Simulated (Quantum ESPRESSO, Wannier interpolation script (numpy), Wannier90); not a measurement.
# MnPt3: cost and accuracy of the Hall conductivities, part 3 of 3

Cheaper and tighter settings are run for MnPt3. Which results move, and what do they cost?

Quantum ESPRESSO and Wannier90; PBE, plane waves, spinors with spin–orbit coupling; Wannier interpolation.

So far. Step 10 (Self-consistent run, Quantum ESPRESSO): The run ends ferromagnetic, in the typed pattern. Step 10 (Self-consistent run, Quantum ESPRESSO): Against the run before, the free energy moves by -16 meV an atom.

## 12. Sums over the zone

Level of this step: Wannier interpolation of PBE plane-wave DFT on spinors with spin-orbit coupling, PseudoDojo norm-conserving fully relativistic potentials; rigid bands, intrinsic parts; majority spin along the axis (Wannier interpolation script (numpy)).

The same sums are made on Wannier90's model.

Input file berry.in:

```
seed = w
model = wannier90
reduce_mesh = true
fermi_energy = 21.70416
temperature = 300
threads = 8
electrons = 37
moments = 0.000 0.000 3.776  -0.000 0.000 0.145  -0.000 -0.000 0.145  -0.000 0.000 0.143
meshes = 25 25 25  55 55 55  80 80 80
outer_window = 11.66 64.54
frozen_window = 11.66 25.7
l_leaves_out = 2 5 8 11  # p shells of the metals
broadening = 0.1
plane = -0.5 -0.5 -0.0  1 0 0  0 1 0
plane_points = 61
node_window = 0.2
node_mesh = 10
```

The run is started by

```console
$ python berry.py berry.in
```

The log of the run:

```text
Wannier interpolation of Berry-phase quantities

 bands 146, functions 72, k-points 125 (5 5 5), neighbours 6
 states in the outer window: 134 to 145; frozen: 44 to 48
 subspace: Omega_I = 55.1595 A^2 [...]; least singular value of the projections 1.43e-01; [...]; share on the trial orbitals 0.9918
 total spread 96.5034 A^2
   n      centre (A)                     spread (A^2)
   1    0.0000    0.0000    0.0000     1.7022
   2    0.0000    0.0000    0.0000     1.8241
   3    0.0000    0.0000    0.0000     1.7855
   4    0.0000    0.0000    0.0000     1.9213
   5    0.0000    0.0000    0.0000     1.7865
   6    0.0000    0.0000    0.0000     1.9204
[...]
sums are averaged over 16 operations of the point group (8 with time reversal)
 Fermi level of the model for 37 electrons at 300 K: 21.6722 eV (-32 meV from the typed one)
 model ready after 26 s

 anomalous Hall conductivity at the Fermi level (S/cm)
   mesh            T = 0: yz          zx          xy    |  T: yz          zx          xy       seconds   points summed
   25   25   25          0.0         0.0     -1128.1  |         0.0         0.0     -1356.7      28.2     15625
   55   55   55          0.0         0.0     -1267.4  |         0.0         0.0     -1354.6      28.1     15750
   80   80   80          0.0         0.0     -1352.9  |         0.0         0.0     -1437.6      88.1     50625
 mesh 25 25 25: spin Hall z:xy x:yz y:zx     782.6    -243.9     412.0; orbital    1733.7    1412.2    1757.2; Nernst   0.000   0.000  -2.168
 mesh 55 55 55: spin Hall z:xy x:yz y:zx     801.3    -229.4     431.0; orbital    1747.4    1437.0    1742.4; Nernst   0.000   0.000  -3.821
 mesh 80 80 80: spin Hall z:xy x:yz y:zx     803.9    -217.9     426.2; orbital    1761.4    1467.4    1732.6; Nernst   0.000   0.000  -2.138
 largest part removed by the averaging on the shifted mesh 25 25 25 (noise of model and mesh): ahc 11, shc 40, ohc 59

 at the Fermi level, T = 300 K: states below 37.000, density of states 3.324 /eV a cell
 anomalous Nernst conductivity yz zx xy (A/(m K)):     0.000     0.000    -2.138
 plasma energies xx yy zz (eV):    5.123    5.123    5.192
 spin moment of the model (muB):    0.000    0.000    4.211
 orbital moment about the atoms (muB):   0.0000   0.0000   0.0487
 spin Hall conductivity ((hbar/e) S/cm); rows current, columns field
   x         0.0        0.0        0.0
             0.0        0.0     -217.9
             0.0     -426.2        0.0
   y         0.0        0.0      217.9
             0.0        0.0        0.0
           426.2        0.0        0.0
   z         0.0      803.9        0.0
          -803.9        0.0        0.0
             0.0        0.0        0.0
 orbital (atom-centred) Hall conductivity ((hbar/e) S/cm); rows current, columns field
   x         0.0        0.0        0.0
             0.0        0.0     1467.4
             0.0    -1732.6        0.0
   y         0.0        0.0    -1467.4
             0.0        0.0        0.0
          1732.6        0.0        0.0
   z         0.0     1761.4        0.0
         -1761.4        0.0        0.0
             0.0        0.0        0.0
[...]
curvature map on 61 x 61 points: largest |Omega| x y z (A^2)        0.0        0.0      628.2

 touching points of neighbouring bands within 0.2 eV: 40 found (39 s; the search isn't exhaustive)
    k (fractional)              lower band  E-EF (eV)  Chern number
   0.0239   0.0239   0.2180       35      -0.092       +1
   0.5000  -0.5000   0.4706       38       0.005       +1
   0.0000   0.0000  -0.0080       30       0.191 line or unresolved
   0.5000  -0.0795  -0.2018       38      -0.178       -1
  -0.0795   0.5000  -0.2018       38      -0.178       -1
   0.0085   0.0000  -0.1860       34      -0.018 line or unresolved
   0.0000   0.0000   0.0381       31       0.173 line or unresolved
   0.4172  -0.4936   0.5000       36       0.005 line or unresolved
  -0.4936   0.4172   0.5000       36       0.005 line or unresolved
  -0.3500  -0.3500   0.4867       37       0.015       -1
   0.4454   0.4454   0.4783       37       0.067       +1
   0.2315   0.0263   0.0000       36      -0.094 line or unresolved
   0.0263   0.2315   0.0000       36      -0.094 line or unresolved
   0.0000   0.1228  -0.0608       32      -0.123       +1
   0.1228   0.0000  -0.0608       32      -0.123       +1
   0.3500   0.3500  -0.4867       37       0.015       +1
   0.0000   0.2002  -0.0461       35      -0.018       -1
   0.2002   0.0000  -0.0461       35      -0.018       -1
  -0.5000  -0.5000  -0.3995       37       0.094       -1
   0.1181   0.0300   0.0000       33       0.128 line or unresolved
   0.0300   0.1181   0.0000       33       0.128 line or unresolved
  -0.3764  -0.5000   0.3550       37       0.072       -1
  -0.5000  -0.3764   0.3550       37       0.072       -1
  -0.5000  -0.5000   0.3995       37       0.094       +1
   0.3500   0.3500   0.4867       37       0.015       -1
   0.3500  -0.3500   0.4867       37       0.015       -1
  -0.3500   0.3500   0.4867       37       0.015       -1
   0.5000  -0.5000  -0.4134       38       0.109       +1
  -0.3500  -0.3500  -0.4867       37       0.015       +1
   0.0000  -0.2002   0.0461       35      -0.018       +1
  -0.2002   0.0000   0.0461       35      -0.018       +1
   0.1865   0.3353   0.0000       37      -0.082 line or unresolved
   0.3353   0.1865   0.0000       37      -0.082 line or unresolved
   0.3764   0.5000  -0.3550       37       0.072       +1
   0.5000   0.3764  -0.3550       37       0.072       +1
  -0.5000   0.3764   0.3550       37       0.072       -1
   0.3764  -0.5000   0.3550       37       0.072       -1
  -0.0795  -0.5000   0.2018       38      -0.178       +1
  -0.5000  -0.0795   0.2018       38      -0.178       +1
   0.5000  -0.5000   0.4134       38       0.109       -1

 done after 244 s
```

Run time: 4.1 min. Hardware: 8 threads of Arm Neoverse V2, shared host; peak memory 2 GiB.

Counting electrons on the dense mesh moves the Fermi energy by -32 meV from the typed one; the mesh and smearing of the self-consistent run and the miss of the model all enter. All sums of the script use the moved value.

The model follows the run's bands within 1.5 eV of the Fermi energy to 4.7 meV r.m.s. and 64 meV at worst, inside the 50 and 400 meV that were set as limits.

On the meshes from coarse to fine the Hall conductivity along the spin axis at 300 K reads -1357, -1355 and -1438 S/cm. The last step changes it by about 6 %.

On the meshes from coarse to fine the spin Hall component z:xy at 300 K reads 783, 801 and 804 (hbar/e) S/cm. The last step changes it by under 1 %, so at the Fermi energy the sum has settled for this model.

## 13. The runs together

```
                                run  Hall conductivity along the spin axis (S/cm)  spin Hall conductivity ((hbar/e) S/cm)  miss along the path near the Fermi energy, r.m.s. (eV)
1115.7 eV, SCF 6×6×6, Wannier 4×4×4                                         -1372                                     810                                                  0.0041
1306.1 eV, SCF 7×7×7, Wannier 5×5×5                                         -1438                                     804                                                  0.0047
```

The runs together. Anomalous Hall conductivity against shift of the Fermi energy, zero at the neutral filling:

```
shift of the Fermi energy (eV)  1115.7 eV, SCF 6×6×6, Wannier 4×4×4 (S/cm)  1306.1 eV, SCF 7×7×7, Wannier 5×5×5 (S/cm)
                         -1.50                                        1347                                        1373
                         -1.40                                         691                                         855
                         -1.30                                         441                                         520
                         -1.20                                         148                                         255
                         -1.10                                        -312                                        -271
                         -1.00                                        -871                                        -896
                         -0.90                                        -946                                       -1012
                         -0.80                                       -1020                                       -1075
                         -0.65                                        -979                                       -1050
                         -0.55                                       -1548                                       -1639
                         -0.45                                       -2186                                       -2154
                         -0.35                                       -2244                                       -2239
                         -0.25                                       -2209                                       -2303
                         -0.15                                       -2013                                       -2111
                         -0.05                                       -1563                                       -1636
                          0.00                                       -1372                                       -1438
                          0.05                                       -1244                                       -1343
                          0.15                                        -753                                        -749
                          0.25                                        -804                                        -823
                          0.35                                        -751                                        -747
                          0.45                                        -528                                        -498
                          0.55                                        -321                                        -314
                          0.65                                        -258                                        -246
                          0.80                                        -357                                        -307
                          0.90                                        -372                                        -357
                          1.00                                        -317                                        -333
                          1.10                                        -280                                        -280
                          1.20                                        -221                                        -263
                          1.30                                        46.1                                       -55.2
                          1.40                                       -44.5                                        51.5
                          1.50                                         226                                         153
```

## 14. Results

```json
{
 "Hall conductivity along the spin axis, 1115.7 eV, SCF 6×6×6, Wannier 4×4×4": "-1372 S/cm",
 "Hall conductivity along the spin axis, 1306.1 eV, SCF 7×7×7, Wannier 5×5×5": "-1438 S/cm"
}
```

In words: Runs whose values don't stand are left out. From the first to the last of the runs compared the Hall conductivity along the spin axis goes from -1372 to -1438 S/cm; the last two runs differ by about 66, less than the last mesh step of their own sums (83), so at the Fermi energy no effect of these settings is shown. The spin Hall value goes 810 → 804. The net moment goes 4.13 → 4.21 μB, and the miss along the path 4.1 → 4.7 meV. Only the intrinsic part is computed; wherever there are carriers, scattering adds side-jump and skew parts of either sign. The typed magnetic state was kept; it was not shown to be the lowest, and a real sample may order otherwise.

[Logs and program files are shortened in this print: banners, set-up blocks, solver, clock and traceback lines can be left out without a mark of their own.]

[Logs are printed without paths, hosts, clocks, repeated set-up lines and the standing remarks that a program may print on its own settings, such as how far it seeks lower states.]

[Hosts, paths, dates, database ids (printed as entryN), source tags and the programs' standing remarks are cut or masked in the printed files.]

[Where a cell is said to come from a database of computed structures, the database is the Materials Project.]

[Lattice constants of own cells that a recipe calls measured were typed without a cited source.]

[This study's Quantum ESPRESSO runs used version 7.5.]
